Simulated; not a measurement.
**Angle-resolved view of the (100) face of CsCl-type TiFe (8-atom slab)**

Wanted: the bands by layer, the work function or ionisation potential, and valence spectra of the (100) face of CsCl-type TiFe (8-atom slab).

Program: an electronic-structure code. Level of theory: DFT, PBEsol, plane-wave PAW, default files, scalar-relativistic. Results are calculated unless marked as measured.

This is a report of a sequence of runs, with most program output left out.

**1. The starting structure**

The structure is cubic, space group Pm-3m (No. 221). Conventional cell: a = 2.976 Å, b = 2.976 Å, c = 2.976 Å, α = 90.00°, β = 90.00°, γ = 90.00°. Nearest to Fe lie 8 Ti at 2.58 Å. Nearest to Ti lie 8 Fe at 2.58 Å. Farther neighbours are not listed.

**2. The crystal that the slab is cut from**

The crystal itself, as given and without relaxation, is the reference for what the surface changes.

Input file input.yaml:

```yaml
crystal:
  lattice:
    - [2.976, 0.0, 0.0]
    - [0.0, 2.976, 0.0]
    - [0.0, 0.0, 2.976]
  atoms:
    - { symbol: Fe, position: [0.0, 0.0, 0.0], spin: 3.0 }
    - { symbol: Ti, position: [0.5, 0.5, 0.5], spin: 1.0 }
magnetization:
  spin_polarized: true
kpoints:
  mp_grid: { grid: [8, 8, 8] }
scf:
  occupations: { method: fermi_dirac, width: 0.05 }
  n_extra_bands: 4
hamiltonian:
  xc: pbesol
  pseudopotentials: { kind: paw }
output:
  forces: true
  stress: true
```

On the command line:

```sh
dft run input.yaml --threads 4 --pin off --max-ram 14336MiB --backend cpu --events-out ev --progress --plain --runs-dir out
```

Wall time 2.6 s (4 threads of Arm Neoverse V1, shared host); peak memory 0.35 GiB; 6 s of CPU time.

Numbers from this step:

```yaml
free_energy: -6923.6331 eV
energy_at_zero_smearing: -6923.6295 eV
smearing_term_ts: 0.007199 eV
fermi_energy: 16.91 eV
absolute_magnetization: 0 μB
symmetry_operations: 48
pressure: -11.35 GPa
```

At this lattice the functional leaves a pressure of -11.4 GPa, which narrows the bands against the functional's own equilibrium. The starting moments died away, so the state found is non-magnetic.

**3. Relaxing the atoms**

System of this step: TiFe. The cell holds 8 atoms: 4 Fe and 4 Ti. Its edges and angles: a = 2.976 Å, b = 2.976 Å, c = 23.416 Å, α = 90.0°, β = 90.0°, γ = 90.0°. It derives from TiFe. How the cell was made: stoichiometric; faces unlike. Regions: L1, 1 atom (1 Fe); L2, 1 atom (1 Ti); L3, 1 atom (1 Fe); mid, 2 atoms (1 Ti and 1 Fe); rest, 3 atoms (2 Ti and 1 Fe). Vacuum lies along c.

Levels and vacuum steps follow bond lengths, so the atoms are relaxed first. 3 atoms are held to stand for the bulk. A dipole correction cancels the field between unlike faces.

Input file input.yaml:

```yaml
crystal:
  lattice:
    - [2.976, 0.0, 0.0]
    - [0.0, 2.976, 0.0]
    - [0.0, 0.0, 23.416]
  atoms:
    - { symbol: Fe, position: [1.0, 1.0, 0.722412026], spin: 3.0 }
    - { symbol: Ti, position: [0.5, 0.5, 0.658865733], spin: 1.0 }
    - { symbol: Fe, position: [1.0, 1.0, 0.59531944], spin: 3.0 }
    - { symbol: Ti, position: [0.5, 0.5, 0.531773147], spin: 1.0 }
    - { symbol: Fe, position: [1.0, 1.0, 0.468226853], spin: 3.0 }
    - { symbol: Ti, position: [0.5, 0.5, 0.40468056], spin: 1.0 }
    - { symbol: Fe, position: [1.0, 1.0, 0.341134267], spin: 3.0 }
    - { symbol: Ti, position: [0.5, 0.5, 0.277587974], spin: 1.0 }
magnetization:
  spin_polarized: true
kpoints:
  mp_grid: { grid: [10, 10, 1] }
scf:
  occupations: { method: fermi_dirac, width: 0.05 }
  n_extra_bands: 8
hamiltonian:
  xc: pbesol
  pseudopotentials: { kind: paw }
output:
  forces: true
  write_potential: true
  volumetric_format: []
efield:
  axis: 3
  dipole_correction: true
relax:
  f_tol: 0.03
  max_steps: 45
  constraints: [{ sites: [5, 6, 7] }]
```

It took 4.4 min on 4 threads; peak memory 1.1 GiB; 17 min of CPU time.

Relaxation path:

| step | energy less that of the first step (eV) | largest force component (eV/Å) |
| --- | --- | --- |
| 1 | 0.0000 | 0.3065 |
| 2 | -0.0486 | 0.2840 |
| 3 | -0.0573 | 0.2882 |
| 4 | -0.0894 | 0.3343 |
| 5 | -0.0894 | 0.2029 |
| 6 | -0.0940 | 0.1504 |
| 7 | -0.0955 | 0.0069 |
| 8 | -0.0955 | 0.0071 |

Forces are held to the 8 operations that the run works with; a distortion that breaks them can't arise in this run.

The atoms that moved most (Å):

```
atom     dx     dy      dz  length
 Fe1  0.000  0.000  -0.441   0.441
 Fe3  0.000  0.000  -0.202   0.202
 Ti2  0.000  0.000  -0.153   0.153
 Fe5  0.000  0.000  -0.084   0.084
 Ti4  0.000  0.000  -0.083   0.083
```

Numbers from this step:

- free energy: -27690.8918 eV
- energy at zero smearing: -27690.8575 eV
- smearing term TS: 0.06860 eV
- Fermi energy: 6.666 eV
- magnetization: 1.644 μB
- absolute magnetization: 3.542 μB
- site moments: 1.555, -0.3253, 0.04945, -0.04792, 0.04225, 0.04261, -0.3519, 0.4618 μB
- symmetry operations: 8
- work function, upper face: 4.276 eV
- work function, lower face: 3.866 eV

The relaxation ends 12 meV an atom lower, with a largest force component of 0.0071 eV/Å on the free atoms.

**4. Layer-resolved bands, DOS and potential**

This is the main run. States are solved along the surface zone's path and weighed by where they lie along the normal, since photoemission sees the top layers.

Input file input.yaml:

```yaml
crystal:
  lattice:
    - [2.976, 0.0, 0.0]
    - [0.0, 2.976, 0.0]
    - [0.0, 0.0, 23.416]
  atoms:
    - { symbol: Fe, position: [1.0, 1.0, 0.7035955358], spin: 3.0 }
    - { symbol: Ti, position: [0.5, 0.5, 0.6523234518], spin: 1.0 }
    - { symbol: Fe, position: [1.0, 1.0, 0.5866868785], spin: 3.0 }
    - { symbol: Ti, position: [0.5, 0.5, 0.5282401419], spin: 1.0 }
    - { symbol: Fe, position: [1.0, 1.0, 0.4646358181], spin: 3.0 }
    - { symbol: Ti, position: [0.5, 0.5, 0.40468056], spin: 1.0 }
    - { symbol: Fe, position: [1.0, 1.0, 0.341134267], spin: 3.0 }
    - { symbol: Ti, position: [0.5, 0.5, 0.277587974], spin: 1.0 }
magnetization:
  spin_polarized: true
kpoints:
  mp_grid: { grid: [12, 12, 1] }
scf:
  occupations: { method: fermi_dirac, width: 0.05 }
  n_extra_bands: 8
hamiltonian:
  xc: pbesol
  pseudopotentials: { kind: paw }
output:
  forces: true
  write_potential: true
  volumetric_format: []
  dos:
    projected: true
    de: 0.05
    e_range: [-30, 12]
    method: { smearing: { sigma: 0.15, scheme: gaussian } }
  eigenstates:
    kpoints:
      - [0.5, 0.5, 0.0]
      - [0.475, 0.475, 0.0]
      - [0.45, 0.45, 0.0]
      - [0.425, 0.425, 0.0]
      - [0.4, 0.4, 0.0]
      - [0.375, 0.375, 0.0]
      # [... 40 more points ...]
      - [0.5, 0.42857143, 0.0]
      - [0.5, 0.46428571, 0.0]
    e_range: [-8.0, 4.0]
    unfold:
      supercell_matrix: [[1, 0, 0], [0, 1, 0], [0, 0, 1]]
      layers:
        axis: 3
        edges: [0.106765, 0.372907, 0.406501, 0.574682, 0.619505, 0.874418]
efield:
  axis: 3
  dipole_correction: true
```

The job ended after 5 min (4 threads; peak memory 2.1 GiB; 20 min of CPU time).

Numbers from this step:

```yaml
free_energy: -27690.8984 eV
energy_at_zero_smearing: -27690.8665 eV
smearing_term_ts: 0.06374 eV
fermi_energy: 6.672 eV
magnetization: 0.2681 μB
absolute_magnetization: 3.292 μB
site_moments: 1.542, -0.3227, 0.02125, -0.04526, 0.03227, -0.02074, 0.05673, -0.5261 μB
zero_of_energy: Fermi level
share_of_occupied_states_in_no_projected_shell: 0.0258 of the occupied states in the window
dos_at_the_fermi_level: 7.724 states/eV/cell
work_function_upper_face: 4.265 eV
work_function_lower_face: 3.867 eV
```

A(k,E), total, spin up over k along the path and E. Zero: Fermi level.

Ten even steps from '0' (0.0 eV⁻¹) to '9' (15.5 eV⁻¹), each cell a mean:
```
123443321111011222344454444321
554321112222222222223446554455
530000001111111221122221221235
332000001233333212233332222233
323211123568987554442233332323
123554567876667765444433345321
667887764321012356544444455566
998899532111111123355667777899
444556753211111111222223455544
112232355443333333321112333211
222211113444444443333334432222
110010101122322111123443211111
111111010011111000123221000111
000000101000000011110000000000
000000100100000100100000000000
000000000001110001000000000000
000000000000000000000000000000
000000000010001000000000000000
000000000001110000000000000000
000000000010001000000000000000
000000000001110000000000000000
000000000000000000000000000000
```
Columns: k along the path (Å⁻¹) from 0 to 3.60; rows upwards: E (eV) from -7.7 to 0.876.

A(k,E), total, spin dn over k along the path and E. Zero: Fermi level.

Ten even steps from '0' (0.0 eV⁻¹) to '9' (14.5 eV⁻¹), each cell a mean:
```
124454333332223433444554444221
666443211124542112223334555566
531222345443334432244445532235
121001112344444334544443222221
334322223578997656554432233433
444555567753335676544444565444
556787764210001234444454456655
988889632111111111344455655789
444445643221112211211112345544
222222345322222333322222333222
222211013444444543332233343222
110010101122322111122433311111
111111010011111000123321000111
000001101000000001120000000000
000000100100000100100000000000
000000010011111001000000000000
000000011000000011000000000000
000000000100000100000000000000
000000000001110000000000000000
000000000010001000000000000000
000000000001110000000000000000
000000000000000000000000000000
```
Columns: k along the path (Å⁻¹) from 0 to 3.60; rows upwards: E (eV) from -7.7 to 0.876.

A(k,E), top over k along the path and E. Zero: Fermi level.

Ten even steps from '0' (0.0 eV⁻¹) to '9' (6.5 eV⁻¹), each cell a mean:
```
124211112331113311123543246321
124433222237873222112235652221
311234567776567863333334553223
663111122243234234555543345456
568743322345654345543333224875
556898777667775555445554466455
556678754431113666666655667655
877786564221111234455556566778
344457754333223222222234666443
111122345433333433333334432111
222211123344444433345544222222
100010101222222223333322111001
110001010011111100011110000001
000000101000000011110000000000
000000010100000100100000000000
000000000011111001000000000000
000000001000000010000000000000
000000000110001100000000000000
000000000001110000000000000000
000000000000000000000000000000
000000000000000000000000000000
000000000000000000000000000000
```
Columns: k along the path (Å⁻¹) from 0 to 3.60; rows upwards: E (eV) from -7.7 to 0.876.

A(k,E), middle over k along the path and E. Zero: Fermi level.

Ten even steps from '_' (0.0 eV⁻¹) to '@' (11.4 eV⁻¹), each cell a mean:
```
..::==++==::......::::......::::::::--====--==----------::..
**++--....____________........____......::--------======++**
++::________________________________..::::::::......__..--++
__::..__________....::------::....::::::----::::::........__
....::..........--++**%%@@%%##**++++++==------------::::::::
....::==----==**##****--::--++**++======--------======--::..
++**##%%@@####++--..__________::====--::::::::----++**++++++
@@@@%%######==::........__..........::==++++++++**++==##@@@@
--==========++--::........................__....::::==++==--
........------====--::::::::::::::--::..______..::--::......
..::::::....__..--==----------====--::--::::--======::::::..
......______..__....::------::..........--++====--::........
::........____..____..........______..::----::..______....::
__________..____..________________....::____________________
____________..____..__________..____..______________________
____________..________......________..______________________
______________..__________________..________________________
________________..______________..__________________________
__________________..__________....__________________________
____________________..______....____________________________
______________________......________________________________
____________________________________________________________
```
Columns: k along the path (Å⁻¹) from 0 to 3.60; rows upwards: E (eV) from -7.7 to 0.876.

A(k,E), bottom over k along the path and E. Zero: Fermi level.

Ten even steps from '_' (0.0 eV⁻¹) to '@' (9.1 eV⁻¹), each cell a mean:
```
__..::==**####**--::::......::------==================::..__
==++**++++==--::------------::----------====++******++++++==
**==..____..::------::......::--::::::----====++==--::--==**
__..____________..--==++++++==--::::----------::::____....__
::....______....::==**##%%##**++======--------::::::....::::
..::----::::--==++##****++**######**++====----------==--::..
====++****++****==::..________..::==============------======
######%%@@@@**::..______________....::----====++****########
==========++**++--....______..............::::--==++++++++==
::::::::::..::--++==--::::::----------------::....::--::::::
::::::::....__....--============----::........::----::::::::
..______..__..____......::......________..::::--::________..
__________..__..______......________..::::::..______________
____________..__..________________......____________________
__________________..__________..____..______________________
____________________..........____..________________________
________________________________..__________________________
__________________..__________..____________________________
______________________......________________________________
____________________________________________________________
____________________________________________________________
____________________________________________________________
```
Columns: k along the path (Å⁻¹) from 0 to 3.60; rows upwards: E (eV) from -7.7 to 0.876.

Peaks of A(k,E) at the labelled points: for each region the eleven nearest the zero at most, each over 6 % of that point's highest, and the highest may be left out; weight and spread sum the levels within three half widths or 0.3 eV, so near peaks share levels. Peaks of the spectral function, the first 40 of 112 rows:

```
point  weight on  E (eV)  A (1/eV)  weight near the peak  rms spread of levels (eV)
    M      total   -1.36     8.593                     5                      0.182
    M      total   -1.18     11.13                     5                      0.179
    M      total   -0.88     12.65                     4                      0.058
    M      total    -0.8     12.59                     5                      0.141
    M      total    -0.5     7.817                     4                      0.168
    M      total   -0.42     7.803                     2                      0.058
    M      total    0.02     28.86                    11                      0.101
    M      total    0.44     18.03                     8                      0.119
    M        top    -1.8         6                 3.584                      0.145
    M        top   -1.36      4.73                 2.003                      0.124
    M        top   -1.18     5.009                 2.178                      0.157
    M        top   -0.78     5.861                  2.45                      0.149
    M        top    -0.5     5.815                 3.098                      0.165
    M        top   -0.42      5.81                 1.941                      0.058
    M        top       0     3.596                  0.86                      0.027
    M        top     0.5     1.213                 0.248                      0.056
    M     middle   -3.96     4.641                 1.142                      0.009
    M     middle   -3.38     5.481                 1.356                      0.014
    M     middle   -2.86     1.368                  0.19                      0.005
    M     middle   -2.48     4.369                  1.94                      0.114
    M     middle   -2.04     14.72                 6.802                      0.132
    M     middle   -1.18     2.212                 0.946                      0.149
    M     middle    -0.9      3.26                 1.303                      0.154
    M     middle    0.06     12.42                 4.309                      0.091
    M     middle    0.44     8.682                 2.753                      0.087
    M     bottom   -3.96     0.797                 0.165                      0.009
    M     bottom   -3.38     4.077                 1.012                      0.015
    M     bottom   -2.88     3.905                 0.875                      0.005
    M     bottom   -2.48     4.027                 2.616                       0.13
    M     bottom   -2.18     13.27                 4.221                      0.113
    M     bottom   -1.74     5.824                 2.395                       0.12
    M     bottom   -1.18     2.395                 1.131                      0.139
    M     bottom    -0.9     3.583                 1.453                      0.154
    M     bottom   -0.02      10.9                 2.831                      0.023
    M     bottom    0.32     6.647                 2.307                      0.135
    Γ      total    -3.5     12.75                     7                      0.159
    Γ      total   -3.18     17.25                     7                      0.133
    Γ      total   -2.86     9.632                     6                      0.207
    Γ      total   -2.66     8.264                     4                      0.125
    Γ      total   -2.22     5.338                     2                      0.145
```

The DOS has structure finer than the step of the table below, so its rows give means over 0.25 eV, whole bins alone (the curve runs from -8.97 to 0.625 eV). Peaks (eV: height): total -1.175: 18.8; Fe 3d -1.175: 13.3; Ti 3d -3.175: 3.37, -1.975: 4.26; Ti 4s -5.075: 0.688, -4.375: 0.752, -3.075: 1.16, -1.075: 0.635; Fe 4s -5.875: 0.370, -3.775: 1.26, -1.275: 0.447, 0.325: 0.415.

* holds the states left over by the projection beside any projected weight of its own, shared among the starred shells. DOS against E, zero at the Fermi level; means over each step; values in states/eV/cell:

| E (eV) | total | Fe 3d | Ti 3d | Ti 4s | Fe 4s | Ti 4p* | Fe 4p* |
| --- | --- | --- | --- | --- | --- | --- | --- |
| -7.75 | 0 | 0 | 0 | 2.6e-6 | 0 | 0 | 0 |
| -7.50 | 0.00181 | 0 | 0 | 0.00122 | 5.8e-4 | 6.6e-6 | 3.2e-6 |
| -7.25 | 0.0776 | 4.0e-5 | 8.7e-5 | 0.0519 | 0.0250 | 3.7e-4 | 1.7e-4 |
| -7.00 | 0.281 | 2.2e-4 | 4.5e-4 | 0.186 | 0.0914 | 0.00169 | 7.2e-4 |
| -6.75 | 0.291 | 5.9e-4 | 0.00111 | 0.188 | 0.0973 | 0.00268 | 0.00106 |
| -6.50 | 0.505 | 0.00176 | 0.00323 | 0.318 | 0.173 | 0.00593 | 0.00231 |
| -6.25 | 0.516 | 0.00311 | 0.00554 | 0.315 | 0.183 | 0.00695 | 0.00278 |
| -6.00 | 0.800 | 0.00823 | 0.0136 | 0.471 | 0.289 | 0.0131 | 0.00506 |
| -5.75 | 0.777 | 0.0107 | 0.0175 | 0.445 | 0.285 | 0.0138 | 0.00525 |
| -5.50 | 0.683 | 0.0153 | 0.0247 | 0.370 | 0.255 | 0.0135 | 0.00507 |
| -5.25 | 1.15 | 0.0377 | 0.0528 | 0.590 | 0.436 | 0.0237 | 0.00937 |
| -5.00 | 1.37 | 0.0578 | 0.0797 | 0.669 | 0.524 | 0.0294 | 0.0115 |
| -4.75 | 1.35 | 0.0856 | 0.112 | 0.601 | 0.512 | 0.0290 | 0.0113 |
| -4.50 | 1.61 | 0.154 | 0.192 | 0.619 | 0.599 | 0.0346 | 0.0134 |
| -4.25 | 2.47 | 0.384 | 0.471 | 0.698 | 0.846 | 0.0477 | 0.0184 |
| -4.00 | 3.85 | 0.850 | 1.08 | 0.699 | 1.14 | 0.0581 | 0.0239 |
| -3.75 | 4.29 | 1.16 | 1.24 | 0.597 | 1.20 | 0.0640 | 0.0277 |
| -3.50 | 5.44 | 2.16 | 1.62 | 0.707 | 0.864 | 0.0554 | 0.0357 |
| -3.25 | 9.32 | 4.38 | 2.94 | 1.05 | 0.796 | 0.0829 | 0.0696 |
| -3.00 | 10.8 | 5.71 | 3.18 | 1.12 | 0.627 | 0.113 | 0.0937 |
| -2.75 | 10.8 | 6.11 | 3.02 | 0.936 | 0.518 | 0.135 | 0.111 |
| -2.50 | 10.6 | 6.34 | 2.93 | 0.590 | 0.491 | 0.152 | 0.130 |
| -2.25 | 12.8 | 8.86 | 3.11 | 0.245 | 0.274 | 0.184 | 0.157 |
| -2.00 | 16.4 | 11.5 | 4.11 | 0.123 | 0.227 | 0.220 | 0.192 |
| -1.75 | 16.9 | 11.9 | 4.08 | 0.158 | 0.268 | 0.245 | 0.217 |
| -1.50 | 17.0 | 11.9 | 3.93 | 0.292 | 0.347 | 0.290 | 0.259 |
| -1.25 | 18.4 | 12.9 | 3.88 | 0.531 | 0.437 | 0.348 | 0.313 |
| -1.00 | 16.2 | 11.5 | 3.11 | 0.602 | 0.374 | 0.338 | 0.308 |
| -0.75 | 9.98 | 6.90 | 1.84 | 0.441 | 0.269 | 0.272 | 0.256 |
| -0.50 | 6.98 | 4.20 | 1.66 | 0.398 | 0.254 | 0.241 | 0.231 |
| -0.25 | 6.50 | 3.80 | 1.89 | 0.234 | 0.198 | 0.193 | 0.186 |
| 0.00 | 7.72 | 4.40 | 2.49 | 0.230 | 0.241 | 0.185 | 0.180 |
| 0.25 | 9.27 | 4.37 | 3.76 | 0.328 | 0.371 | 0.216 | 0.213 |
| 0.50 | 9.96 | 4.57 | 4.27 | 0.280 | 0.383 | 0.230 | 0.229 |

This run's widths, added to any smearing of the DOS itself: Gaussian 0.6 eV, Lorentzian 0.05 eV plus 0.05 an eV of depth. Table of intensity by binding energy, zero at the Fermi level; values in % of the maximum within 13 eV:

```
binding energy (eV)  21.2 eV  60 eV  400 eV  1486.7 eV  8047.8 eV
               -1.0    0.922  0.923   0.886      0.906       1.23
               -0.5     3.20   3.50    3.11       3.02       3.53
                0.0     24.0   27.5    23.5       22.3       24.8
                0.5     48.6   53.1    49.7       49.0       56.5
                1.0     83.9   87.6    87.3       87.5       89.3
                1.5     99.9   99.4    99.4       99.2       90.2
                2.0     90.8   86.6    86.5       86.6       77.4
                2.5     69.0   61.7    60.6       63.1       84.4
                3.0     56.7   46.3    45.1       49.8       99.0
                3.5     34.9   26.5    25.2       30.8       96.2
                4.0     16.6   11.3    10.9       16.8       86.9
                4.5     6.51   4.35    4.56       9.25       65.0
                5.0     2.82   1.95    2.28       6.09       51.1
                5.5     1.51   1.08    1.37       4.22       37.8
                6.0    0.926  0.681   0.930       3.18       29.6
                6.5    0.600  0.456   0.632       2.17       20.2
                7.0    0.405  0.319   0.416       1.26       11.2
                7.5    0.286  0.235   0.266      0.581       4.26
                8.0    0.221  0.186   0.194      0.319       1.77
                8.5    0.181  0.154   0.157      0.231       1.09
```

(Part 1 of 2 ends here.)

[Logs are printed without paths, hosts, clocks, repeated set-up lines and the standing remarks that a program may print on its own settings, such as how far it seeks lower states.]

[Hosts, paths, dates, database ids (printed as entryN), source tags and the programs' standing remarks are cut or masked in the printed files.]

[Maps of the electrostatic potential energy from the program leave out the sawtooth potential of an applied field or a dipole correction, so their vacuum need not be flat; work functions include it.]
